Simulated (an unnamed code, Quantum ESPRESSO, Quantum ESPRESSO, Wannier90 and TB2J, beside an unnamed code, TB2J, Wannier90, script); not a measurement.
## TB2J couplings of NaVS2 against the force theorem without a model

How far can couplings from a Wannier model of NaVS2 be trusted?

Main program and level: Quantum ESPRESSO, Wannier90 and TB2J, beside the unnamed code; PBE, plane waves, collinear spins.

This account leaves out most program logs.

In doubt: couplings from runs with rigid moments are approximate, which would bear on exchange couplings and what follows from them.

**1. The structure**

Symmetry: R3m, No. 160, trigonal system. Conventional cell: a = 3.346 Å, b = 3.346 Å, c = 21.020 Å, α = 90.00°, β = 90.00°, γ = 120.00°. Nearest to Na lie 6 S at 2.80 to 3.07 Å. V has 6 S at 2.27 to 2.39 Å nearest. Nearest to S lie 3 V at 2.27 Å and 3 Na at 3.07 Å. Nearest to S lie 3 V at 2.39 Å and 3 Na at 2.80 Å. Farther neighbours and most contacts between anions are not listed.

The cell is taken from the Crystallography Open Database. 

**2. The magnetic state**

Isotropic couplings come from the two spin channels of a collinear state, so this run has no spin–orbit coupling. It also sets the energy scale for the windows.

Starting order: parallel moments.

scf.in reads:

```
&control
  calculation = 'scf', prefix = 'w', outdir = './tmp', pseudo_dir = './pseudo'
/
&system
  ibrav = 0, nat = 4, ntyp = 3
  ecutwfc = 75
  occupations = 'smearing', smearing = 'fd', degauss = 0.003675
  nbnd = 25
  nspin = 2
  starting_magnetization(2) = 0.231
/
&electrons
  conv_thr = 1e-09, mixing_beta = 0.4, mixing_mode = 'plain', electron_maxstep = 100
/
CELL_PARAMETERS angstrom
 1.67300000 0.96590700 7.00666667
 -1.67300000 0.96590700 7.00666667
 0.00000000 -1.93181400 7.00666667
ATOMIC_SPECIES
 Na 1.0 Na.upf
 V 1.0 V.upf
 S 1.0 S.upf
ATOMIC_POSITIONS crystal
 Na 0.83000000 0.83000000 0.83000000
 V 0.00000000 0.00000000 0.00000000
 S 0.61000000 0.61000000 0.61000000
 S 0.40000000 0.40000000 0.40000000
K_POINTS automatic
 7 7 7 0 0 0
```

Started as:

```sh
$ OMP_NUM_THREADS=1 mpirun -n 2 pw.x -nk 2 -in scf.in > scf.out
```

Numbers from this step:

| Quantity | Value |
| --- | --- |
| Fermi energy | 9.339 eV |
| magnetization | 1.91 μB |
| absolute magnetization | 2.02 μB |

Spin moment in the sphere by atom:

```
atom  spin moment in the sphere (μB)
 Na1                            0.02
  V2                            1.45
  S3                            0.00
  S4                            0.00
```

The run ends ferromagnetic, in the typed pattern.

**3. Non-self-consistent run**

This interface needs every point of a uniform mesh, without symmetry, and many empty states for the outer window.

nscf.in reads:

```
&control
  calculation = 'nscf', prefix = 'w', outdir = './tmp', pseudo_dir = './pseudo', verbosity = 'low'
/
&system
  ibrav = 0, nat = 4, ntyp = 3
  ecutwfc = 75
  occupations = 'smearing', smearing = 'fd', degauss = 0.003675
  nbnd = 31
  nspin = 2
  starting_magnetization(2) = 0.231
  nosym = .true., noinv = .true.
/
&electrons
  conv_thr = 1e-09, mixing_beta = 0.4, mixing_mode = 'plain', electron_maxstep = 100, diago_full_acc = .true.
/
CELL_PARAMETERS angstrom
 1.67300000 0.96590700 7.00666667
 -1.67300000 0.96590700 7.00666667
 0.00000000 -1.93181400 7.00666667
ATOMIC_SPECIES
 Na 1.0 Na.upf
 V 1.0 V.upf
 S 1.0 S.upf
ATOMIC_POSITIONS crystal
 Na 0.83000000 0.83000000 0.83000000
 V 0.00000000 0.00000000 0.00000000
 S 0.61000000 0.61000000 0.61000000
 S 0.40000000 0.40000000 0.40000000
K_POINTS crystal
125
 0.0000000000 0.0000000000 0.0000000000 0.00800000
 0.0000000000 0.0000000000 0.2000000000 0.00800000
 0.0000000000 0.0000000000 0.4000000000 0.00800000
 ... (the rest of the uniform mesh)
```

Started as:

```sh
$ OMP_NUM_THREADS=1 mpirun -n 2 pw.x -nk 2 -in nscf.in > nscf.out
```

**4. The interface to Wannier90, spin up**

Overlaps and projections are written for Wannier90; the same call with spin_component = 'down' serves the other channel.

pw2wan.in reads:

```
&inputpp
  outdir = './tmp', prefix = 'w', seedname = 'w_up'
  write_mmn = .true., write_amn = .true., spin_component = 'up'
/
```

Started as:

```sh
$ OMP_NUM_THREADS=1 mpirun -n 2 pw2wannier90.x -in pw2wan.in > pw2wannier90_up.out
```

**5. Wannier90, spin up**

Wannier90 first disentangles the subspace, then fixes the gauge.

w_up.win reads:

```
num_wann = 14
num_bands = 23
exclude_bands = 1-8
dis_win_max = 20.22
dis_froz_max = 12.03
dis_num_iter = 200
dis_conv_tol = 1e-7
dis_mix_ratio = 0.8
num_iter = 100
conv_tol = 1e-6
conv_window = 4
num_print_cycles = 50
guiding_centres = true
write_hr = true
write_xyz = true
begin projections
f=0.000000,0.000000,0.000000:s;d
f=0.610000,0.610000,0.610000:s;p
f=0.400000,0.400000,0.400000:s;p
end projections
begin unit_cell_cart
ang
 1.67300000 0.96590700 7.00666667
 -1.67300000 0.96590700 7.00666667
 0.00000000 -1.93181400 7.00666667
end unit_cell_cart
begin atoms_frac
Na 0.83000000 0.83000000 0.83000000
V 0.00000000 0.00000000 0.00000000
S 0.61000000 0.61000000 0.61000000
S 0.40000000 0.40000000 0.40000000
end atoms_frac
mp_grid = 5 5 5
begin kpoints
 0.0000000000 0.0000000000 0.0000000000
 0.0000000000 0.0000000000 0.2000000000
 0.0000000000 0.0000000000 0.4000000000
 ... (the rest of the uniform mesh)
end kpoints
```

Started as:

```sh
$ OMP_NUM_THREADS=1 mpirun -n 2 wannier90.x w_up > wannier90_up.out
```

Read from the output:

- gauge-invariant spread: 15.54 Å²
- diagonal spread: 30.24 Å²
- off-diagonal spread: 2.857 Å²
- total spread: 48.64 Å²

Interpolated by postw90 (geninterp) along a path through the zone, the model misses the run's bands near the Fermi energy by 24 meV r.m.s. (186 meV at most).

**6. Subspace and localisation, spin down**

w_dn.win is the same file as w_up.win; the overlaps are those of the other spin channel.

Started as:

```sh
$ OMP_NUM_THREADS=1 mpirun -n 2 wannier90.x w_dn > wannier90_dn.out
```

Read from the output:

```yaml
gauge_invariant_spread: 15.77 Å²
diagonal_spread: 20.39 Å²
off_diagonal_spread: 2.949 Å²
total_spread: 39.11 Å²
```

Interpolated by postw90 (geninterp) along a path through the zone, the model misses the run's bands near the Fermi energy by 40 meV r.m.s. (384 meV at most).

**7. Couplings by TB2J, mesh 9×9×9**

TB2J builds Green's functions from the two spin models and rotates the on-site exchange splitting of each magnetic atom.

Started as:

```sh
$ OMP_NUM_THREADS=1 wann2J.py --posfile POSCAR --efermi 9.3389 --kmesh 9 9 9 --elements V --prefix_up w_up --prefix_down w_dn --emin -16.3 --nz 60 --rcut 8 --np 1 --output_path TB2J_results > tb2j.out
```

exchange.out, its first lines:

```text
==========================================================================================
Information:
Exchange parameters generated by TB2J 0.9.22
 Input from collinear Wannier90 data.
 Tight binding data from ./.
 Prefix of wannier function files:w_up and w_dn.
Warning: Please check if the noise level of Wannier function Hamiltonian to make sure it is much smaller than the exchange values.

Wannier90 WS interpolation: global ndegen Wigner-Seitz weights (scheme 1).

==========================================================================================
Cell (Angstrom):
1.67300000  0.96590700  7.00666667
-1.67300000  0.96590700  7.00666667
0.00000000  -1.93181400  7.00666667

==========================================================================================
Atoms:
(Note: charge and magmoms only count the wannier functions.)
Atom number        x             y             z       w_charge  w_magmom
Na1             0.00000000    0.00000000   17.44660000    0.2513    0.0363
V1              0.00000000    0.00000000    0.00000000    3.7950    1.8556
S1              0.00000000    0.00000000   12.82220000    6.9255    0.0071
S2             -0.00000000    0.00000000    8.40800000    7.0176    0.0138
Total                                                    17.9893    1.9128

==========================================================================================
Orbitals used in decomposition:
The name of the orbitals for the decomposition:
V1 : ['orb_1', 'orb_2', 'orb_3', 'orb_4', 'orb_5']

==========================================================================================
Exchange:
    i      j          R        J_iso(meV)          vector          distance(A)
----------------------------------------------------------------------------------------
   V1    V1    ( -1,   1,   0) -19.4038   (-3.346,  0.000,  0.000)  3.346
J_iso: -19.4038
Combined J tensor (meV) [J = Jiso*I + DMI_antisymmetric + Jani_symmetric]:
[[-19.404   0.      0.   ]
 [  0.    -19.404   0.   ]
 [  0.      0.    -19.404]]
----------------------------------------------------------------------------------------
   V1    V1    (  1,  -1,   0) -19.4038   ( 3.346,  0.000,  0.000)  3.346
J_iso: -19.4038
Combined J tensor (meV) [J = Jiso*I + DMI_antisymmetric + Jani_symmetric]:
[[-19.404   0.      0.   ]
 [  0.    -19.404   0.   ]
 [  0.      0.    -19.404]]
----------------------------------------------------------------------------------------
   V1    V1    ( -1,   0,   1) -18.4424   (-1.673, -2.898,  0.000)  3.346
J_iso: -18.4424
Combined J tensor (meV) [J = Jiso*I + DMI_antisymmetric + Jani_symmetric]:
[[-18.442   0.      0.   ]
 [  0.    -18.442   0.   ]
 [  0.      0.    -18.442]]
----------------------------------------------------------------------------------------
   V1    V1    (  0,  -1,   1) -18.4424   ( 1.673, -2.898,  0.000)  3.346
J_iso: -18.4424
Combined J tensor (meV) [J = Jiso*I + DMI_antisymmetric + Jani_symmetric]:
[[-18.442   0.      0.   ]
```

**8. The force theorem without a model**

The same theorem can be summed over the plane-wave states with the whole exchange field, which needs no model and serves as the reference.

input.yaml reads:

```yaml
crystal:
  lattice:
    - [1.673, 0.9659070004, 7.0066666667]
    - [-1.673, 0.9659070004, 7.0066666667]
    - [0.0, -1.9318140007, 7.0066666667]
  atoms:
    - { symbol: Na, position: [0.83, 0.83, 0.83] }
    - { symbol: V, position: [0.0, 0.0, 0.0], spin: 2.0 }
    - { symbol: S, position: [0.61, 0.61, 0.61] }
    - { symbol: S, position: [0.4, 0.4, 0.4] }
magnetization:
  spin_polarized: true
kpoints:
  mp_grid: { grid: [7, 7, 7] }
scf:
  occupations: { method: fermi_dirac, width: 0.1 }
  max_iter: 120
hamiltonian:
  xc: pbe
output:
  eigenstates:
    nscf_kmesh: { grid: [9, 9, 9] }
    top_band: c51
    exchange_couplings: { magnetic: [{ species: V }], moments: rigid }
```

Started as:

```sh
$ dft run input.yaml --threads 2 --pin off --max-ram 5120MiB --backend cpu --events-out ev --progress --plain --runs-dir out
```

Run time: 91 s. Hardware: 2 threads; peak memory 0.81 GiB.

Both sets by shell (meV; means, or a range where the pairs of a shell differ clearly):

```
pair  distance (Å)  pairs              TB2J  without a model
 V-V         3.346      6    -19.4 to -18.4            -17.7
 V-V         5.795      6  -0.694 to -0.628             1.85
 V-V         6.692      6            -0.946            -1.44
```

**9. Outcome**

| Quantity | Value |
| --- | --- |
| J of V-V at 3.346 Å, TB2J (E = −Σ J e·e, ordered pairs) | -19.4 to -18.4 meV |
| J of V-V at 3.346 Å, without a model | -17.7 meV |
| r.m.s. difference over the listed pairs | 16 % of the reference |

For the strongest shell of the reference, V-V at 3.346 Å, TB2J gives -19.4 to -18.4 meV and the sum without a model -17.7 meV; over all listed pairs the two differ by 16 % of the reference (r.m.s.). That is under the 25 % taken as the bar, though single shells miss by more. TB2J takes the on-site part of the exchange splitting and leaves out spin-dependent hoppings, so its couplings hang on the Wannier functions. The reference is free of that choice, but its convergence in the mesh wasn't tested. Potentials (norm-conserving and PAW), meshes and smearings (0.05 and 0.1 eV) differ too, and the largest site moments are 1.45 and 1.26 μB. Summed over the listed shells with the signs of this state, the reference couplings are negative, so they speak against it. Both rotate rigid moments at a frozen potential, which can miss size and sign. The typed state was kept; it was not shown to be the lowest, and a real sample may order otherwise.

[Logs and program files are shortened in this print: banners, set-up blocks, solver, clock and traceback lines can be left out without a mark of their own.]

[Logs are printed without paths, hosts, clocks, repeated set-up lines and the standing remarks that a program may print on its own settings, such as how far it seeks lower states.]

[Hosts, paths, dates, database ids (printed as entryN), source tags and the programs' standing remarks are cut or masked in the printed files.]

[Where a cell is said to come from a database of computed structures, the database is the Materials Project.]

[Lattice constants of own cells that a recipe calls measured were typed without a cited source.]

[This study's Quantum ESPRESSO runs used version 7.5.]
